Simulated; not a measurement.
# H_F in LiF (Fm-3m), charge −1, part 2 of 2

One charge state (−1) of a hydrogen on a lattice site in LiF (Fm-3m), run in a cell of 54 host atoms with 1 F taken out and 1 H put in.

Plane-wave PAW DFT, PBEsol and r2SCAN; relaxation and single points of a defect supercell at fixed charge in a uniform background.

So far: Set-up; Relaxing the atoms, PBEsol.

### 3. Single point

Level of this step: plane-wave PAW DFT, PBEsol; single point of a charged defect supercell on the structure relaxed with PBEsol; PAW set soft_1.

Defect states can disperse in a cell of this size, so the energy is taken again at a 2×2×2 shifted mesh, on the relaxed structure. This run also reports how far each state near the gap is spread, and the spin density at the nuclei.

The sampling is now a 2×2×2 shifted mesh.

qm1_M1.point/input.yaml reads:

```yaml
crystal:
  checkpoint: "../qm1_M1.relax.run"
  host: checkpoint
total_charge: -1
basis:
  ecutwfc: 420
  xc_grid: 2
hamiltonian:
  xc: pbesol
  pseudopotentials: { kind: paw, paw: { folder: soft_1 }, xc_functional: pbe }
kpoints:
  mp_grid: { grid: [2, 2, 2], shift: [0.5, 0.5, 0.5] }
magnetization:
  spin_polarized: true
  initial_magnetization: 1
  spin_locking: { lock_magnetization: hard }
scf:
  occupations: { method: fermi_dirac, width: 0.01 }
  max_iter: 100
output:
  forces: true
  eigenvalues: true
  charged_corrections:
    epsilon: 2.09
    static_epsilon: 9.46
    defect_position: [0.5, 0.5, 0.5]
  eigenstates: { localisation: true }
  populations: true
  efg: {}
  band_densities: [{ bands: [v1, v1] }, { bands: [c1, c1] }]
  write_density: true
  write_potential: true
  volumetric_format: npy
checkpoint:
  read: "../qm1_M1.relax.run"
  write: "../qm1_M1.point.run"
  compress: false
  write_wavefunctions: false
  write_every: 100000
```

Command:

```
$ dft run input.yaml --threads 4 --pin off --max-ram 7536MiB --backend cpu --events-out ev --progress --plain --runs-dir out
```

Numbers of over 12 decimals in the logs are rounded to 6 here.

Log:

```text
[...]
crystal.checkpoint: the structure is that of <dir>, a `relax` run, at its step 4: its result, under pbesol at a charge of -1 e; 54 atoms read, 0 with a starting moment; crystal.structure_sha256 for this input is
[...]
Crystal: 54 atoms, lattice volume = 434.138 Å³
Basis set: ecut = 420 eV, 8441 PW (Γ), exchange–correlation on 120×120×120 points (8 copies of the dense FFT grid, shifted against one another)
Bands: 187, of which v1, the nominal top of the filled ones, is band 133 counted from 1 (132 counted from 0)
Symmetry: 1 space group operations
[...]
k-points: 4 of 8 (time reversal used)
[...]
Stability of the state it starts from, as read at its close in the collinear treatment: not read negative (Ritz values of 1 − χ₀K, real part plus size of imaginary part, from 1.0 to 1.2, by its mixing steps under no symmetry); [...]
Starting moments: Σ|m| = 1 μB on 54 of 54 sites; this step starts from the density that it was given
[...]
iter 1 solved again at ethr=2.45e-5 eV; its pass at ethr=3.10e-3 eV (dr2=6.48e-2 eV) is discarded
[...]
SCF iter   9: F=-26379.567838 eV  HF=-26379.567838 eV  |F-HF|=1.03e-9  |Δ(HF+E_count)|=  2.80e-10  Δρ=4.04e-7 (↑3.79e-7 ↓4.04e-7)  dr2=1.54e-9  dr2_m=2.12e-11  M=1.000 μB ∫|m|=1.020 μB  ethr=4.22e-12  ⟨swp⟩=5.5  Hψ=5348  notcnv=0
SCF 1 converged in 9 iterations: F = -26379.567838 eV  dr2 = 1.54e-9
[...]
SCF converged after 9 iterations
[...]
Magnetization: 1.0000 μB (133.0000 up, 132.0000 down)
Absolute magnetization: 1.0218 μB (∫|ρ↑−ρ↓|, with the PAW one-centre terms)
[...]
Per-site moments (μB) at R_I (Å): [(0.00608193, 0.827903), (0.00384431, 0.826616), (0.0065565, 0.824091), [... 51 left out ...]
Free energy (F): -26379.567838 eV
[...]
Internal energy: -26379.567838 eV  (E = F + TS)
E sigma→0 (E₀):  -26379.567838 eV
Entropy (-TS):   -0.000000 eV (-0.000 meV/atom)
Fermi energy:    10.289307 (↑ 10.571449, ↓ 6.685051) eV
[...]
--- Forces (eV/Å), atoms counted from 1 ---
  atom   1  Li    -0.00030829     0.00116947    -0.00207663
  atom   2  F     -0.00957146    -0.00604277    -0.01634569
  [... 7 atoms left out ...]
  atom  10  F     -0.10373568    -0.06630433    -0.06845722
  [... 11 atoms left out ...]
  atom  22  F     -0.06661544    -0.10110938    -0.06625823
  [... 3 atoms left out ...]
  atom  26  F     -0.06482130    -0.06317423    -0.11477180
  [... 1 atom left out ...]
  atom  28  H     -0.00075933    -0.00007391    -0.00011086
  atom  29  Li     0.02671647     0.02573712     0.08496420
  [... 3 atoms left out ...]
  atom  33  Li     0.02297369     0.08540595     0.02796340
  [... 1 atom left out ...]
  atom  35  Li    -0.08330392    -0.02290761    -0.02717580
  [... 9 atoms left out ...]
  atom  45  Li     0.08368056     0.02314071     0.02733500
  [... 1 atom left out ...]
  atom  47  Li    -0.02298290    -0.08549600    -0.02488446
  [... 3 atoms left out ...]
  atom  51  Li    -0.02929308    -0.02632828    -0.08420558
  [... 3 atoms left out ...]
  max |Σ_I F_I| component: 2.58e-7 eV/Å
--- PAW observables at the nuclei: V_zz in 10²¹ V/m², potentials from the cell's mean, atoms counted from 1 ---
  [... 18 lines on atoms farther from the defect left out ...]
  atom  10  F  V_zz =    +0.175826   η = 0.3553   by run symmetry: allowed
            electrostatic potential = -734.562879 V   contact ρ = 3115.535571 e/Å³   contact ρ_s (e/Å³): all electrons +0.664896, valence +0.689076
  [... 22 lines on atoms farther from the defect left out ...]
  atom  22  F  V_zz =    +0.175901   η = 0.3251   by run symmetry: allowed
[...]
atom  26  F  V_zz =    +0.178610   η = 0.3270   by run symmetry: allowed
[...]
atom  28  H  V_zz =    +0.037704   η = 0.0444   by run symmetry: allowed
[...]
atom  29  Li V_zz =    +0.017532   η = 0.8739   by run symmetry: allowed
[...]
atom  33  Li V_zz =    +0.017923   η = 0.8503   by run symmetry: allowed
[...]
atom  35  Li V_zz =    +0.017960   η = 0.8604   by run symmetry: allowed
[...]
atom  45  Li V_zz =    +0.017915   η = 0.8550   by run symmetry: allowed
[...]
atom  47  Li V_zz =    +0.018209   η = 0.8339   by run symmetry: allowed
[...]
atom  51  Li V_zz =    +0.017623   η = 0.8410   by run symmetry: allowed
[...]
--- Charged-cell corrections in eV (Makov–Payne, q = -1.000 e, ε = 2.090 of the electrons, 9.460 with the ions) ---
[...]
E_corr1          = +1.314032  (monopole, q²α_M/2εL)
  F Makov-Payne    = n/a  (the rows are of the electrons' constant alone; dft place-levels tells what screens the charge)
[...]
--- Band table (eV; the first three rows and the last of 8) ---
[...]
[... further k-points left out ...]
--- Löwdin populations: 54 sites ---
  site symbol       q [e]    m [muB]
     0     Li      2.2489     0.0274
     1      F      7.7288     0.0098
  [... 7 atoms left out ...]
     9      F      7.7281     0.0071
  [... 11 atoms left out ...]
    21      F      7.7281     0.0072
  [... 3 atoms left out ...]
    25      F      7.7281     0.0070
  [... 1 atom left out ...]
    27      H      1.5705     0.0034
    28     Li      2.2708     0.0263
  [... 3 atoms left out ...]
    32     Li      2.2705     0.0261
  [... 1 atom left out ...]
    34     Li      2.2707     0.0261
  [... 9 atoms left out ...]
    44     Li      2.2706     0.0261
  [... 1 atom left out ...]
    46     Li      2.2707     0.0262
  [... 3 atoms left out ...]
    50     Li      2.2705     0.0261
  [... 3 atoms left out ...]
  spilling = 0.006302 (of n_electrons = 265.000000)
--- Band densities, each state counted as filled ---
  window                                       electrons  max residual (eV)  cut levels
  bands: [v1, v1]                    1.000000 + 1.000000             1.2e-4           0
  bands: [c1, c1]                    1.000000 + 1.000000             1.5e-4           0
```

Run time: 65 s. Hardware: 4 threads of Arm Neoverse V1, shared host; peak memory 1.9 GiB.

In the SCF lines HF is the Harris–Foulkes energy and dr2 the Hartree energy of the density residual, in eV; the loop may stop once dr2 is under the threshold and the program's other checks hold. Hψ counts applications of the Hamiltonian.

Under PBEsol at a 2×2×2 shifted mesh the largest force component on this structure is 0.11 eV/Å, so it isn't at rest in these settings.

States next to the filling edge at the first k-point, on the run's own zero (eigenstates.tsv). The participation number counts the atoms that a state is spread over, of 54; bands count from 0.

| spin | band | energy (eV) | occupation | participation | largest share on | share |
| --- | --- | --- | --- | --- | --- | --- |
| down | 126 | 0.673 | 1.00 | 20.7 | F44 | 0.08 |
| down | 127 | 0.684 | 1.00 | 24.4 | F34 | 0.07 |
| down | 128 | 0.684 | 1.00 | 24.1 | F30 | 0.07 |
| down | 129 | 0.785 | 1.00 | 18.5 | F16 | 0.10 |
| down | 130 | 0.787 | 1.00 | 18.2 | F2 | 0.09 |
| down | 131 | 3.112 | 1.00 | 2.3 | H28 | 0.65 |
| down | 132 | 10.170 | 0.00 | 51.1 | Li1 | 0.03 |
| down | 133 | 10.941 | 0.00 | 43.4 | H28 | 0.06 |
| down | 134 | 11.312 | 0.00 | 32.7 | H28 | 0.08 |
| down | 135 | 11.316 | 0.00 | 32.9 | H28 | 0.08 |
| down | 136 | 11.531 | 0.00 | 50.6 | F2 | 0.03 |
| up | 127 | 0.673 | 1.00 | 24.5 | F34 | 0.07 |
| up | 128 | 0.673 | 1.00 | 24.1 | F30 | 0.07 |
| up | 129 | 0.774 | 1.00 | 18.9 | F16 | 0.09 |
| up | 130 | 0.775 | 1.00 | 18.5 | F2 | 0.09 |
| up | 131 | 3.041 | 1.00 | 2.4 | H28 | 0.64 |
| up | 132 | 10.057 | 1.00 | 51.2 | Li1 | 0.03 |
| up | 133 | 10.841 | 0.00 | 44.0 | H28 | 0.06 |
| up | 134 | 11.164 | 0.00 | 30.4 | H28 | 0.09 |
| up | 135 | 11.171 | 0.00 | 30.6 | H28 | 0.09 |
| up | 136 | 11.418 | 0.00 | 50.5 | F2 | 0.03 |
| up | 137 | 11.454 | 0.00 | 42.2 | F54 | 0.04 |

Löwdin populations of the atoms near the centre, and their excess over far atoms of the same element, which can also hold differences between inequivalent host sites (the log counts sites from 0):

| atom | distance from the centre (Å) | electrons | excess |
| --- | --- | --- | --- |
| H28 | 0.01 | 1.570 | - |
| Li45 | 2.00 | 2.271 | 0.023 |
| Li33 | 2.00 | 2.271 | 0.023 |
| Li29 | 2.00 | 2.271 | 0.023 |
| Li35 | 2.01 | 2.271 | 0.023 |
| Li51 | 2.01 | 2.270 | 0.023 |
| Li47 | 2.01 | 2.271 | 0.023 |
| F26 | 2.82 | 7.728 | 0.000 |

The atoms' spheres hold 0.27 of the 1 μB, none over 0.01 μB.

Isotropic hyperfine couplings from the contact spin densities (Fermi contact term with core polarisation, no dipolar part), the largest:

| atom | isotope | distance from the centre (Å) | contact spin density (e/Å³) | A (MHz) |
| --- | --- | --- | --- | --- |
| F40 | 19F | 2.83 | 0.998 | 622.3 |
| F16 | 19F | 2.83 | 0.996 | 621.1 |
| F24 | 19F | 2.83 | 0.982 | 612.1 |
| F32 | 19F | 2.83 | 0.974 | 607.3 |
| F12 | 19F | 2.83 | 0.972 | 606.1 |
| F44 | 19F | 2.83 | 0.966 | 602.3 |
| F54 | 19F | 4.90 | 0.896 | 558.7 |
| F2 | 19F | 4.91 | 0.890 | 554.8 |
| F52 | 19F | 4.90 | 0.826 | 515.2 |
| F4 | 19F | 4.90 | 0.822 | 512.4 |

Spin density in the ac plane at fractional y = 0.500, through the centre, with atoms of F and H within 0.45 Å of it.

Ten even steps from '0' (-0.53 × 1e-2 e/Å³) to '9' (1.62 × 1e-2 e/Å³), each cell a mean:
```
433333433323333333333444
432223333222233332222344
422342333235423332244234
432793233238842333268423
332473234323432333236423
343222234432222333322223
343332345543222333333223
333334455554332333333333
333334455554333333333333
322223455543323332222333
323642344432122332234233
323882233320013332249423
332462223321023443238523
333222223322234554323322
343332223333345555432223
333333333333345555443333
333333333222345554333333
322223333222234443222334
322432333222223432233233
333783233226842333279423
432474233324862333246323
443222233332332333322223
444332233333222333333233
444433333333333333333444
```
Columns run along a (8.5 Å), rows up along c (8.5 Å). Atoms in or near the plane, at fractional coordinates: F at (0.17, 0.17), F at (0.17, 0.50), F at (0.17, 0.83), F at (0.50, 0.17), H at (0.50, 0.50), F at (0.50, 0.83), F at (0.83, 0.17), F at (0.83, 0.50), F at (0.83, 0.83).

Electrostatic potential energy in the ac plane at fractional y = 0.500, through the centre, with atoms of F and H within 0.45 Å of it. With pseudopotentials it is smooth inside the atoms' cores, unlike the true potential.

Ten even steps from '0' (-40 eV) to '9' (8 eV), each cell a mean:
```
999999999999999999999999
998689999977899999768999
994127999941379999412799
995003899940028999500289
998301699982017999820169
999854799998548999985479
999999999999999999999999
999999999999999999999999
999999999999999999999999
998689999999999999878999
994127999997799999412799
995002899994389999500389
998301799997579999820179
999854799999999999984479
999999999999999999999999
999999999999999999999999
999999999999999999999999
998789999976899999768999
994138999941279999413799
995003899950028999500289
998301799983016999830179
999854899998548999985489
999999999999999999999999
999999999999999999999999
```
Columns run along a (8.5 Å; values clipped at the 3rd and 97th percentile), rows up along c (8.5 Å). Atoms in or near the plane, at fractional coordinates: F at (0.17, 0.17), F at (0.17, 0.50), F at (0.17, 0.83), F at (0.50, 0.17), H at (0.50, 0.50), F at (0.50, 0.83), F at (0.83, 0.17), F at (0.83, 0.50), F at (0.83, 0.83).

Valence density in the ac plane at fractional y = 0.500, through the centre, with atoms of F and H within 0.45 Å of it. It is the smooth field of the valence electrons, not physical close to the nuclei.

Values in units of 1e0 e/Å³, 13 rows by 16 columns, each cell a mean:
```
0.2 0.5 0.6 0.2 0.1 0.1 0.4 0.7 0.3 0.1 0.1 0.2 0.7 0.5 0.1 0.1
0.2 1.9 7.0 3.3 0.3 0.1 0.9 5.7 5.3 0.7 0.1 0.4 3.5 7.1 1.7 0.2
0.1 0.7 5.2 6.2 1.0 0.1 0.3 3.3 7.3 2.0 0.2 0.1 1.4 7.0 4.0 0.5
0.1 0.1 0.3 0.7 0.4 0.1 0.1 0.2 0.6 0.6 0.2 0.1 0.1 0.4 0.7 0.3
0.1 0.3 0.2 0.1 0.1 0.1 0.1 0.1 0.1 0.1 0.1 0.2 0.3 0.2 0.1 0.1
0.2 1.6 4.2 1.4 0.2 0.1 0.2 0.5 0.4 0.1 0.1 0.4 2.6 3.4 0.7 0.1
0.1 1.2 7.9 6.9 0.9 0.1 0.2 0.7 1.1 0.3 0.1 0.2 2.8 9.9 4.0 0.3
0.1 0.1 0.8 1.8 0.7 0.1 0.1 0.2 0.3 0.2 0.1 0.1 0.3 1.4 1.6 0.4
0.1 0.1 0.1 0.1 0.1 0.1 0.1 0.1 0.1 0.1 0.1 0.1 0.1 0.1 0.1 0.1
0.2 1.0 1.6 0.5 0.1 0.1 0.6 1.7 0.9 0.1 0.1 0.4 1.5 1.3 0.3 0.1
0.2 1.9 9.0 5.4 0.5 0.1 0.7 6.4 8.4 1.4 0.1 0.3 3.7 9.8 3.0 0.2
0.1 0.3 2.6 4.0 0.9 0.1 0.1 1.4 4.2 1.7 0.2 0.1 0.6 3.7 2.8 0.4
0.1 0.1 0.1 0.3 0.2 0.1 0.1 0.1 0.2 0.3 0.1 0.1 0.1 0.2 0.3 0.2
```
Columns run along a (8.5 Å), rows up along c (8.5 Å). Atoms in or near the plane, at fractional coordinates: F at (0.17, 0.17), F at (0.17, 0.50), F at (0.17, 0.83), F at (0.50, 0.17), H at (0.50, 0.50), F at (0.50, 0.83), F at (0.83, 0.17), F at (0.83, 0.50), F at (0.83, 0.83).

### 4. Single point, r2SCAN

r2SCAN on the same structure is run to see how far the result rests on the functional, though not on the errors that semilocal functionals share; the sampling changes too, to one point at (¼, ¼, ¼), so differences hold both changes.

The sampling is now one point at (¼, ¼, ¼).

qm1_M1.r2scan/input.yaml reads:

```yaml
crystal:
  checkpoint: "../qm1_M1.relax.run"
  host: checkpoint
total_charge: -1
basis:
  ecutwfc: 500
  xc_grid: 2
hamiltonian:
  xc: r2scan
  pseudopotentials: { kind: paw, paw: { folder: soft_1 } }
kpoints:
  mp_grid: { grid: [1, 1, 1], shift: [0.25, 0.25, 0.25] }
magnetization:
  spin_polarized: true
  initial_magnetization: 1
  spin_locking: { lock_magnetization: hard }
scf:
  occupations: { method: fermi_dirac, width: 0.01 }
  max_iter: 100
output:
  forces: true
  eigenvalues: true
  charged_corrections:
    epsilon: 2.09
    static_epsilon: 9.46
    defect_position: [0.5, 0.5, 0.5]
checkpoint:
  write: "../qm1_M1.r2scan.run"
  compress: false
  write_wavefunctions: false
  write_every: 100000
```

Log:

```text
[...]
Warning: This run holds its total moment fixed (magnetization.spin_locking.lock_magnetization: hard) and mixes its density by anderson or broyden (scf.mixing.algorithm, typed or taken by auto). [...]
[...]
Crystal: 54 atoms, lattice volume = 434.138 Å³
Basis set: ecut = 500 eV, 11017 PW (Γ), exchange–correlation on 128×128×128 points (8 copies of the dense FFT grid, shifted against one another)
Bands: 187, of which v1, the nominal top of the filled ones, is band 133 counted from 1 (132 counted from 0)
Symmetry: 1 space group operations
[...]
k-points: 1
[...]
Starting moments: Σ|m| = 1 μB on 54 of 54 sites
[...]
atom   2  F      0.00094754     0.00554300    -0.00796999
  [... 7 atoms left out ...]
  atom  10  F      0.00797254    -0.00768035    -0.00974695
  [... 11 atoms left out ...]
  atom  22  F     -0.00741148     0.01162456    -0.00697487
  [... 3 atoms left out ...]
  atom  26  F     -0.00678650    -0.00523030    -0.00487694
  [... 1 atom left out ...]
  atom  28  H     -0.00061742     0.00029625    -0.00031202
  atom  29  Li     0.00276819     0.00127048    -0.00446882
  [... 3 atoms left out ...]
  atom  33  Li    -0.00243342    -0.00411836     0.00343555
  [... 1 atom left out ...]
  atom  35  Li     0.00530252     0.00303311    -0.00247702
  [... 9 atoms left out ...]
  atom  45  Li    -0.00630637    -0.00222622     0.00334233
  [... 1 atom left out ...]
  atom  47  Li     0.00312743     0.00278292     0.00040650
  [... 3 atoms left out ...]
  atom  51  Li    -0.00439090    -0.00097404     0.00471282
  [... 3 atoms left out ...]
  max |Σ_I F_I| component: 1.38e-3 eV/Å
[...]
E_corr1          = +1.314032  (monopole, q²α_M/2εL)
[...]
--- Band table (eV) ---
[...]
[key lines of the parts left out:]
SCF converged after 15 iterations
Magnetization: 1.0000 μB (133.0000 up, 132.0000 down)
Free energy (F): -26687.609423 eV
Fermi energy:    10.772114 (↑ 11.088591, ↓ 6.679303) eV
```

It took 35 s on 4 threads; peak memory 1.5 GiB; 2.3 min of CPU time.

Under r2SCAN at one point at (¼, ¼, ¼) the largest force component on this structure is 0.02 eV/Å. Filled and empty levels lie 0.13 eV apart, against 0.14 eV under PBEsol at the same k-points.

The atoms' spheres hold 0.29 of the 1 μB, none over 0.01 μB.

From the caveats of place-levels on the PBEsol run of this state at a 2×2×2 shifted mesh, each cut to its opening words:

- charge −1 (1 μB): it parts from the run at its places by a charge that spreads by about 3.4 Å along one vector (1.2 Å or more is wide), by its potential at epsilon 2.09, taken [...]
- charge −1 (1 μB): a band-filling correction moves a carrier to the host's band edge, which changes its energy by -0.655 eV
- charge −1 (1 μB): its alignment with the host at atomic sites is doubtful: the cell is too small to show whether the defect's potential has decayed: take a larger one
- charge −1 (1 μB): its moments are held at its close (magnetization.spin_locking), by a field of 0.119 eV a Bohr magneton, and its energy and levels are of the state that this [...]

### 5. Summary of results

| Item | Value |
| --- | --- |
| charge | −1 |
| total moment | 1.00 μB, locked in the input |
| energy gained in the first finished relaxation of this state as set up | 0.29 eV, from the randomly displaced start |
| largest displacement from the ideal sites (PBEsol) | 0.01 Å |
| neighbours of H28 (PBEsol) | Li 2.00, Li 2.00, Li 2.00, Li 2.00, Li 2.01, Li 2.01 Å |
| move of H28 off its site | 0.00 Å |
| states at the filling edge | highest filled above lowest empty |

**Reading.** At charge −1 the cell relaxes by 0.29 eV from its start (a figure that depends in part on that start) in its first finished relaxation; after the last one (PBEsol) atoms stand up to 0.01 Å from the ideal sites. place-levels (PBEsol) holds charge −1 at 1 μB, and puts (0/−1) at 9.14 eV (with band filling) above the valence top, with a gap of 9.06 eV. The energy fell by 0.288 eV from the randomly displaced start; against the sites as typed, F26 ends farthest off, by 0.01 Å, once the mean shift is taken out. Under PBEsol at a 2×2×2 shifted mesh the largest force component on this structure is 0.11 eV/Å, so it isn't at rest in these settings. Against a neutral run at the same places, place-levels reads the difference in charge as wide (3.35 Å where it is widest against the cell, wide from 1.20 Å); the carrier so read can be that of either run. Under PBEsol at a 2×2×2 shifted mesh, the highest filled level lies above the lowest empty one, over k-points or spin channels, under a smearing of 0.01 eV. Under PBEsol at a 2×2×2 shifted mesh, the place-levels run that reads this state adds a band-filling term of -0.65 eV, which it does where it finds carriers beyond a band edge of the host. Under PBEsol the spin or a carrier reads as spread out; as far as it is, those hyperfine couplings shrink as the cell grows and aren't those of a centre alone. Under r2SCAN at one point at (¼, ¼, ¼), the place-levels run that reads this state adds a band-filling term of -0.38 eV, which it does where it finds carriers beyond a band edge of the host. What this leaves open: the images are only 8.5 Å apart; PBEsol makes the gap too small and tends to spread out bound carriers; force components of up to 0.11 eV/Å remain in a run at the final settings.

[Logs are printed without paths, hosts, clocks, repeated set-up lines and the standing remarks that a program may print on its own settings, such as how far it seeks lower states.]

[Hosts, paths, dates, database ids (printed as entryN), source tags and the programs' standing remarks are cut or masked in the printed files.]

[A defect's name tells the site on which it was built; relaxed atoms can leave that site.]

[For some hosts the program warned that the k-mesh of the response run may be too coarse for force constants and the static dielectric constant; such warnings are not shown here.]
